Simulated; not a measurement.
# Ru_Mg in MgO (Fm-3m), charge 0, part 2 of 2

One charge state (0) of a substitutional impurity in MgO (Fm-3m), run in a cell of 54 host atoms with 1 Mg taken out and 1 Ru put in.

Plane-wave PAW DFT, r2SCAN; relaxation and single points of a defect supercell.

So far: Set-up; Geometry, r2SCAN.

### Step 2. Geometry, r2SCAN (continued)

Level of this step: plane-wave PAW DFT, r2SCAN; relaxation of all atoms of a defect supercell; PAW set soft_1.

Step by step:

```
step  energy less that of the first step (eV)  largest force component (eV/Å)
   1                                   0.0000                          2.6740
   2                                  -1.3278                          0.5624
   3                                  -1.6355                          0.1753
   4                                  -1.5288                          0.5685
   5                                  -1.6468                          0.1053
   6                                  -1.6502                          0.1044
   7                                  -1.6539                          0.0587
   8                                  -1.6551                          0.0219
   9                                  -1.6553                          0.0097
  10                                  -1.6553                          0.0028
```

Relaxation step 4 was tried and not accepted.

The atoms that moved most (Å, from the sites as typed, ahead of the random displacement, the mean shift of all atoms taken out):

| atom | dx | dy | dz | length |
| --- | --- | --- | --- | --- |
| O50 | 0.000 | 0.001 | 0.145 | 0.145 |
| O34 | 0.145 | 0.000 | 0.000 | 0.145 |
| O44 | -0.144 | 0.000 | 0.000 | 0.144 |
| O28 | 0.000 | 0.000 | -0.144 | 0.144 |
| O32 | 0.000 | -0.076 | 0.000 | 0.076 |
| O46 | 0.000 | 0.076 | 0.000 | 0.076 |
| Mg1 | 0.000 | 0.000 | 0.029 | 0.029 |
| Mg23 | 0.029 | 0.000 | 0.000 | 0.029 |

The largest force component ends at 0.0028 eV/Å, within the tolerance of 0.02 eV/Å. The energy fell by 1.66 eV, counted from the randomly displaced start.

Neighbours of Ru51 at the end:

| atom | distance (Å) |
| --- | --- |
| O46 | 2.179 |
| O32 | 2.180 |
| O28 | 2.248 |
| O50 | 2.248 |
| O34 | 2.248 |
| O44 | 2.248 |
| Mg39 | 2.979 |
| Mg45 | 2.980 |
| Mg13 | 2.980 |
| Mg35 | 2.981 |
| Mg49 | 2.997 |
| Mg33 | 2.997 |
| Mg53 | 2.997 |
| Mg15 | 2.997 |
| Mg21 | 2.997 |
| Mg37 | 2.997 |

### Step 3. Levels and charges at this geometry

Defect states can disperse in a cell of this size, so the energy is taken again at a 2×2×2 shifted mesh, on the relaxed structure. This run also reports how far each state near the gap is spread, and the spin density at the nuclei.

The sampling is now a 2×2×2 shifted mesh.

Input file q0_M4.point/input.yaml:

```yaml
crystal:
  checkpoint: "../q0_M4.relax.run"
  host: checkpoint
basis:
  ecutwfc: 500
  xc_grid: 2
hamiltonian:
  xc: r2scan
  pseudopotentials: { kind: paw, paw: { folder: soft_1 } }
kpoints:
  mp_grid: { grid: [2, 2, 2], shift: [0.5, 0.5, 0.5] }
magnetization:
  spin_polarized: true
  initial_magnetization: 4
  spin_locking: { lock_magnetization: hard }
scf:
  occupations: { method: fermi_dirac, width: 0.01 }
  max_iter: 80
output:
  forces: true
  eigenvalues: true
  charged_corrections:
    epsilon: 3.24
    static_epsilon: 10.37
    defect_position: [0.666667, 0.666667, 0.333333]
  eigenstates: { localisation: true }
  populations: true
  efg: {}
  band_densities: [{ bands: [v1, v1] }, { bands: [c1, c1] }]
  write_density: true
  write_potential: true
  volumetric_format: npy
  elf: true
checkpoint:
  read: "../q0_M4.relax.run"
  write: "../q0_M4.point.run"
  compress: false
  write_wavefunctions: false
  write_every: 100000
```

Started as:

```bash
$ dft run input.yaml --threads 4 --pin off --max-ram 15073MiB --backend cpu --events-out ev --progress --plain --runs-dir out
```

Numbers of over 12 decimals in the logs are rounded to 6 here.

The log of the run:

```text
[...]
Warning: at least one further symmetry operation maps every atom of the structure, as the run holds it, onto an atom to within 2.74e-5 (fractional), and is not used: no operation is sought that the atoms, as the run holds them, miss by more than 2.00e-5, [...]
[...]
crystal.checkpoint: the structure is that of <dir>, a `relax` run, at its step 10: its result, under r2scan at a charge of 0 e; 54 atoms read, 1 with a starting moment; crystal.structure_sha256 for this input is
Ru: output.efg is read without spin–orbit coupling, which moves field gradients at and beside such atoms by some per cent and up to a factor of two; PAW files take it under magnetization.noncollinear and magnetization.spin_orbit
[...]
Crystal: 54 atoms, lattice volume = 502.776 Å³
Basis set: ecut = 500 eV, 12675 PW (Γ), exchange–correlation on 144×144×144 points (8 copies of the dense FFT grid, shifted against one another)
Bands: 275, of which v1, the nominal top of the filled ones, is band 219 counted from 1 (218 counted from 0)
Symmetry: 1 space group operations
[...]
k-points: 4 of 8 (time reversal used)
[...]
Stability of the state it starts from, as read at its close in the collinear treatment: not read, because the mixer in use, unlike msr1, does not test its closes by its own steps (another_mixer); its run was given moments
Starting moments: Σ|m| = 4 μB on 1 of 54 sites; this step starts from the density that it was given
[...]
SCF iter  11: F=-71411.240367 eV  HF=-71411.240366 eV  |F-HF|=6.11e-8  |Δ(HF+E_count)|=   2.10e-8  Δρ=3.06e-6 (↑3.06e-6 ↓2.93e-6)  dr2=8.71e-8  dr2_τ=2.66e-9  dr2_m=4.23e-9  M=4.000 μB ∫|m|=4.166 μB  ethr=2.28e-11  ⟨swp⟩=6.0  Hψ=12739  notcnv=0
SCF 1 converged in 11 iterations: F = -71411.240367 eV  dr2 = 8.71e-8
[...]
this state was not tested for a lower state beside it, because the mixer in use, unlike msr1, does not test its closes by its own steps (another_mixer; see scf.mixing.algorithm and scf.lower_state_search)
SCF converged after 11 iterations
Magnetization: 4.0000 μB (221.0000 up, 217.0000 down)
Absolute magnetization: 4.1631 μB (∫|ρ↑−ρ↓|, with the PAW one-centre terms)
[...]
Per-site moments (μB) at R_I (Å): [(0.00244375, 0.819948), (0.00340483, 0.860474), (-4.938565032038712e-5, 0.865855), [... 51 left out ...]
Free energy (F): -71411.240367 eV
[...]
Internal energy: -71411.240367 eV  (E = F + TS)
E sigma→0 (E₀):  -71411.240367 eV
Fermi energy:    11.388137 (↑ 12.604172, ↓ 11.172984) eV
[...]
--- Forces (eV/Å), atoms counted from 1 ---
  atom   1  Mg     0.00189699     0.00438183     0.00451675
  atom   2  O     -0.00292264    -0.00452907     0.00197681
  [... 10 atoms left out ...]
  atom  13  Mg     0.00778655     0.00218707    -0.00856876
  [... 14 atoms left out ...]
  atom  28  O      0.00562530     0.00620861     0.00304162
  [... 3 atoms left out ...]
  atom  32  O     -0.00219624    -0.01201239    -0.00134348
  [... 1 atom left out ...]
  atom  34  O     -0.00479847    -0.00323132    -0.00636733
  atom  35  Mg    -0.00844184    -0.00082370     0.00753542
  [... 3 atoms left out ...]
  atom  39  Mg     0.00127210    -0.00116776     0.00139549
  [... 4 atoms left out ...]
  atom  44  O      0.00410887     0.00518441     0.00502840
  [... 1 atom left out ...]
  atom  46  O      0.00142413     0.01407905     0.00022119
  [... 3 atoms left out ...]
  atom  50  O     -0.00630321    -0.00446684    -0.00480586
  atom  51  Ru    -0.00040332     0.00068065    -0.00010148
  [... 3 atoms left out ...]
  max |Σ_I F_I| component: 4.93e-2 eV/Å
--- PAW observables at the nuclei: V_zz in 10²¹ V/m², potentials from the cell's mean, atoms counted from 1 ---
  [... 24 lines on atoms farther from the defect left out ...]
  atom  13  Mg V_zz =    +0.307534   η = 0.8428   by run symmetry: allowed
            electrostatic potential = -1106.036129 V   contact ρ = 7811.488428 e/Å³   contact ρ_s (e/Å³): all electrons -0.019210, valence -0.018902
  [... 28 lines on atoms farther from the defect left out ...]
  atom  28  O  V_zz =    -1.592729   η = 0.3417   by run symmetry: allowed
[...]
atom  32  O  V_zz =    +0.721555   η = 0.0041   by run symmetry: allowed
[...]
atom  34  O  V_zz =    -1.594813   η = 0.3419   by run symmetry: allowed
[...]
atom  35  Mg V_zz =    +0.307406   η = 0.8431   by run symmetry: allowed
[...]
atom  39  Mg V_zz =    +0.314365   η = 0.7949   by run symmetry: allowed
[...]
atom  44  O  V_zz =    -1.592603   η = 0.3418   by run symmetry: allowed
[...]
atom  46  O  V_zz =    +0.720868   η = 0.0033   by run symmetry: allowed
[...]
atom  50  O  V_zz =    -1.595467   η = 0.3417   by run symmetry: allowed
[...]
atom  51  Ru V_zz =   +19.549159   η = 0.0004   by run symmetry: allowed
[...]
--- Band table (eV; the first three rows and the last of 8) ---
[...]
[... further k-points left out ...]
--- Löwdin populations: 54 sites ---
  site symbol       q [e]    m [muB]
     0     Mg      8.4332     0.0020
     1      O      7.4260     0.0029
  [... 10 atoms left out ...]
    12     Mg      8.4319    -0.0010
  [... 14 atoms left out ...]
    27      O      7.3405     0.1049
  [... 3 atoms left out ...]
    31      O      7.3078     0.1513
  [... 1 atom left out ...]
    33      O      7.3404     0.1049
    34     Mg      8.4319    -0.0010
  [... 3 atoms left out ...]
    38     Mg      8.4318    -0.0010
  [... 4 atoms left out ...]
    43      O      7.3405     0.1049
  [... 1 atom left out ...]
    45      O      7.3078     0.1512
  [... 3 atoms left out ...]
    49      O      7.3404     0.1049
    50     Ru     15.1438     3.2450
  [... 3 atoms left out ...]
  spilling = 0.008411 (of n_electrons = 438.000000)
--- Band densities, each state counted as filled ---
  window                                       electrons  max residual (eV)  cut levels
  bands: [v1, v1]                    1.000000 + 1.000000             1.7e-4           1
  bands: [c1, c1]                    1.000000 + 1.000000             5.2e-5           0
```

Elapsed: 2.7 min, on 4 threads of Arm Neoverse V2, shared host; peak memory 4 GiB.

In the SCF lines HF is the Harris–Foulkes energy and dr2 the Hartree energy of the density residual, in eV; the loop may stop once dr2 is under the threshold and the program's other checks hold. Hψ counts applications of the Hamiltonian.

Under r2SCAN at a 2×2×2 shifted mesh the largest force component on this structure is 0.01 eV/Å.

States next to the filling edge at the first k-point, on the run's own zero (eigenstates.tsv). The participation number counts the atoms that a state is spread over, of 54; bands count from 0.

| spin | band | energy (eV) | occupation | participation | largest share on | share |
| --- | --- | --- | --- | --- | --- | --- |
| down | 211 | 7.617 | 1.00 | 30.7 | O38 | 0.05 |
| down | 212 | 7.700 | 1.00 | 29.0 | O12 | 0.05 |
| down | 213 | 7.702 | 1.00 | 28.6 | O18 | 0.05 |
| down | 214 | 8.011 | 1.00 | 29.9 | O22 | 0.04 |
| down | 215 | 8.016 | 1.00 | 29.5 | O18 | 0.05 |
| down | 216 | 10.672 | 1.00 | 1.8 | Ru51 | 0.75 |
| down | 217 | 11.620 | 0.00 | 1.7 | Ru51 | 0.76 |
| down | 218 | 11.621 | 0.00 | 1.7 | Ru51 | 0.76 |
| down | 219 | 13.756 | 0.00 | 2.3 | Ru51 | 0.64 |
| down | 220 | 14.198 | 0.00 | 46.9 | Ru51 | 0.06 |
| down | 221 | 14.358 | 0.00 | 1.9 | Ru51 | 0.72 |
| up | 215 | 7.970 | 1.00 | 29.2 | O18 | 0.05 |
| up | 216 | 8.605 | 1.00 | 2.7 | Ru51 | 0.60 |
| up | 217 | 8.625 | 1.00 | 2.8 | Ru51 | 0.58 |
| up | 218 | 9.416 | 1.00 | 2.0 | Ru51 | 0.70 |
| up | 219 | 11.091 | 1.00 | 2.7 | Ru51 | 0.58 |
| up | 220 | 11.163 | 1.00 | 2.8 | Ru51 | 0.57 |
| up | 221 | 14.039 | 0.00 | 49.8 | Ru51 | 0.05 |
| up | 222 | 15.898 | 0.00 | 42.1 | Ru51 | 0.07 |
| up | 223 | 16.495 | 0.00 | 45.7 | Ru51 | 0.05 |
| up | 224 | 16.743 | 0.00 | 38.0 | O46 | 0.06 |
| up | 225 | 16.790 | 0.00 | 40.4 | Ru51 | 0.05 |

Under r2SCAN at the first k-point of a 2×2×2 shifted mesh, the highest filled state is spin up, spread over 3 of 54 atoms, and the lowest empty one, 0.46 eV above it, is spin down, spread over 2 of 54 atoms.

Valence electrons by atom (Löwdin), nearest atoms first, with the excess over far atoms of the same element, which can also hold differences between inequivalent host sites (the log counts sites from 0):

| atom | distance from the centre (Å) | electrons | excess |
| --- | --- | --- | --- |
| Ru51 | 0.02 | 15.144 | - |
| O32 | 2.17 | 7.308 | -0.118 |
| O46 | 2.19 | 7.308 | -0.118 |
| O50 | 2.24 | 7.340 | -0.085 |
| O34 | 2.24 | 7.340 | -0.085 |
| O44 | 2.25 | 7.340 | -0.085 |
| O28 | 2.26 | 7.340 | -0.085 |
| Mg39 | 2.97 | 8.432 | -0.003 |

The largest moments in the atoms' spheres: Ru51 2.65, O32 0.13, O46 0.13, O50 0.09, O34 0.09, O44 0.09 μB.

Contact couplings A = (2/3) μ0 ge μB gN μN ρs / (2S h), for each element's most abundant magnetic isotope:

```csv
atom,isotope,distance from the centre (Å),contact spin density (e/Å³),A (MHz)
Ru51,101Ru,0.02,-12.1,103.2
O46,17O,2.19,1.01,-22.8
O32,17O,2.17,1.01,-22.8
O34,17O,2.24,0.906,-20.3
O50,17O,2.24,0.906,-20.3
O44,17O,2.25,0.906,-20.3
O28,17O,2.26,0.906,-20.3
Mg29,25Mg,4.24,0.119,-1.2
Mg7,25Mg,4.24,0.119,-1.2
Mg23,25Mg,4.23,0.119,-1.2
```

Spin density in the ac plane at fractional y = 0.667, through the centre, with atoms of Mg and Ru within 0.45 Å of it.

Ten even steps from '_' (0.0 e/Å³) to '@' (1.6 e/Å³), each cell a mean:
```
__________________________________________________
__________________________________________________
__________________________________________________
__________________________________________________
__________________________________________________
__________________________________________________
__________________________________________________
__________________________________________________
__________________________________________________
__________________________________________________
__________________________________________________
__________________________________________________
______________________________....________________
______________________________::==::______________
__________________________..::--##**--____________
____________________________--##@@@@**::__________
____________________________..++%%%%++--__________
______________________________..==++::..__________
________________________________..::..____________
__________________________________________________
__________________________________________________
__________________________________________________
__________________________________________________
__________________________________________________
```
Columns run along a (8.9 Å), rows up along c (8.9 Å). Atoms in or near the plane, at fractional coordinates: Mg at (0.00, 0.00), Mg at (0.00, 0.33), Mg at (0.00, 0.67), Mg at (0.33, 0.00), Mg at (0.33, 0.34), Mg at (0.33, 0.67), Mg at (0.67, 0.00), Ru at (0.67, 0.33), Mg at (0.67, 0.67).

Valence density in the ac plane at fractional y = 0.667, through the centre, with atoms of Mg and Ru within 0.45 Å of it. It is the smooth field of the valence electrons, not physical close to the nuclei.

Ten steps, logarithmic in the rise over the least value, from '_' (0 e/Å³) to '@' (25 e/Å³), each cell a mean:
```
@@%%--________++%%%%==________--%%@@##..______..**
==++::__________--++--__________--++==..________..
__________________________________________________
__________________________________________________
__________________________________________________
..__________..::::____________::::____________..::
**::________--####==________..**%%**..________++##
@@##..______--%%@@%%::________##@@@@++________++@@
@@##--________++%%%%==________--##%%**..______..**
====::__________--++::__________::==--__________..
__________________________________________________
__________________________________________________
__________________________..::::..________________
..__________..::::________::==++==--..________..::
**::________==####==______::==####**==..______==##
@@##..______--%%@@%%::____..==##%%%%**--______==@@
@@%%--________++%%%%==______::++######==..____..**
==++::__________--++::________::++****==..______..
________________________________..------..________
____________________________________....__________
__________________________________________________
..__________..::::____________::::____________..::
**::________--####==________..**##++..________++##
@@##..______--%%@@%%::________##@@@@++________++@@
```
Columns run along a (8.9 Å), rows up along c (8.9 Å). Atoms in or near the plane, at fractional coordinates: Mg at (0.00, 0.00), Mg at (0.00, 0.33), Mg at (0.00, 0.67), Mg at (0.33, 0.00), Mg at (0.33, 0.34), Mg at (0.33, 0.67), Mg at (0.67, 0.00), Ru at (0.67, 0.33), Mg at (0.67, 0.67).

ELF in the ac plane at fractional y = 0.667, through the centre, with atoms of Mg and Ru within 0.45 Å of it. It is the smooth field of the valence electrons, not physical close to the nuclei.

Values, 13 rows by 16 columns, each cell a mean:
```
0.25 0.19 0.09 0.17 0.12 0.23 0.26 0.06 0.17 0.11 0.21 0.28 0.10 0.13 0.14 0.16
0.06 0.07 0.09 0.26 0.21 0.06 0.07 0.06 0.21 0.27 0.08 0.07 0.06 0.14 0.29 0.13
0.07 0.22 0.18 0.07 0.08 0.06 0.17 0.22 0.08 0.07 0.07 0.11 0.24 0.12 0.07 0.07
0.20 0.10 0.15 0.06 0.25 0.22 0.11 0.14 0.08 0.18 0.25 0.16 0.13 0.13 0.09 0.27
0.23 0.19 0.07 0.09 0.16 0.21 0.26 0.05 0.09 0.10 0.23 0.27 0.09 0.10 0.08 0.22
0.12 0.08 0.10 0.28 0.16 0.09 0.11 0.05 0.15 0.15 0.07 0.12 0.05 0.17 0.28 0.11
0.08 0.18 0.13 0.12 0.13 0.07 0.11 0.12 0.19 0.23 0.14 0.11 0.15 0.09 0.14 0.10
0.13 0.15 0.20 0.06 0.19 0.17 0.09 0.13 0.25 0.60 0.52 0.34 0.17 0.12 0.06 0.20
0.20 0.15 0.07 0.06 0.23 0.18 0.22 0.06 0.13 0.46 0.55 0.57 0.32 0.10 0.07 0.26
0.21 0.15 0.10 0.25 0.12 0.18 0.18 0.06 0.17 0.20 0.43 0.58 0.52 0.17 0.14 0.10
0.07 0.11 0.09 0.19 0.20 0.07 0.10 0.10 0.13 0.17 0.12 0.18 0.25 0.16 0.14 0.11
0.07 0.20 0.21 0.05 0.10 0.09 0.14 0.24 0.09 0.07 0.10 0.07 0.15 0.11 0.05 0.12
0.22 0.10 0.10 0.05 0.26 0.21 0.16 0.09 0.07 0.18 0.24 0.21 0.07 0.08 0.09 0.28
```
Columns run along a (8.9 Å), rows up along c (8.9 Å). Atoms in or near the plane, at fractional coordinates: Mg at (0.00, 0.00), Mg at (0.00, 0.33), Mg at (0.00, 0.67), Mg at (0.33, 0.00), Mg at (0.33, 0.34), Mg at (0.33, 0.67), Mg at (0.67, 0.00), Ru at (0.67, 0.33), Mg at (0.67, 0.67).

From the caveats of place-levels on the r2SCAN run of this state at a 2×2×2 shifted mesh, each cut to its opening words:

- charge 0 (4 μB): its alignment with the host at atomic sites is doubtful: the cell is too small to show whether the defect's potential has decayed: take a larger one
- charge 0 (4 μB): flagged: stability check not made

### Step 4. What came out

* charge: 0
* total moment: 4.00 μB, locked in the input
* energy over the lowest state of this charge, uncorrected: 2.27 eV
* energy gained in the first finished relaxation of this state as set up: 1.66 eV, from the randomly displaced start
* largest displacement from the ideal sites: 0.14 Å
* neighbours of Ru51: O 2.18, O 2.18, O 2.25, O 2.25, O 2.25, O 2.25 Å
* move of Ru51 off its site: 0.00 Å
* highest filled state at the first k-point: spin up, spread over 3 of 54 atoms
* lowest empty state at the first k-point: 0.46 eV above it, spin down, spread over 2 of 54 atoms
* largest moment in an atom's sphere: 2.65 μB on Ru51
* largest contact hyperfine coupling: 103 MHz (101Ru, Ru51)

What this shows: At charge 0 the cell relaxes by 1.66 eV from its start (a figure that depends in part on that start) in its first finished relaxation; after the last one (r2SCAN) atoms stand up to 0.14 Å from the ideal sites; at the first k-point the highest filled state is spread over 3 of 54 atoms and the lowest empty one lies 0.46 eV above it. place-levels (r2SCAN) holds charge 0 at 0 μB (lowest), 2 μB (1.46 eV over the lowest) and 4 μB (2.27 eV over the lowest), and puts (+1/0) at 2.33 eV and (0/−1) at 5.22 eV above the valence top, with a gap of 5.68 eV. Another run of this charge, with another spin or start, lies 2.27 eV lower under r2SCAN at a 2×2×2 shifted mesh, so this is not the ground state. The energy fell by 1.655 eV from the randomly displaced start; against the sites as typed, O50 ends farthest off, by 0.14 Å, once the mean shift is taken out. Keep in mind: the images are only 8.9 Å apart; r2SCAN makes the gap too small and tends to spread out bound carriers; spin–orbit coupling, which can matter with heavy atoms, is left out.

[Logs are printed without paths, hosts, clocks, repeated set-up lines and the standing remarks that a program may print on its own settings, such as how far it seeks lower states.]

[Hosts, paths, dates, database ids (printed as entryN), source tags and the programs' standing remarks are cut or masked in the printed files.]

[A defect's name tells the site on which it was built; relaxed atoms can leave that site.]

[For some hosts the program warned that the k-mesh of the response run may be too coarse for force constants and the static dielectric constant; such warnings are not shown here.]
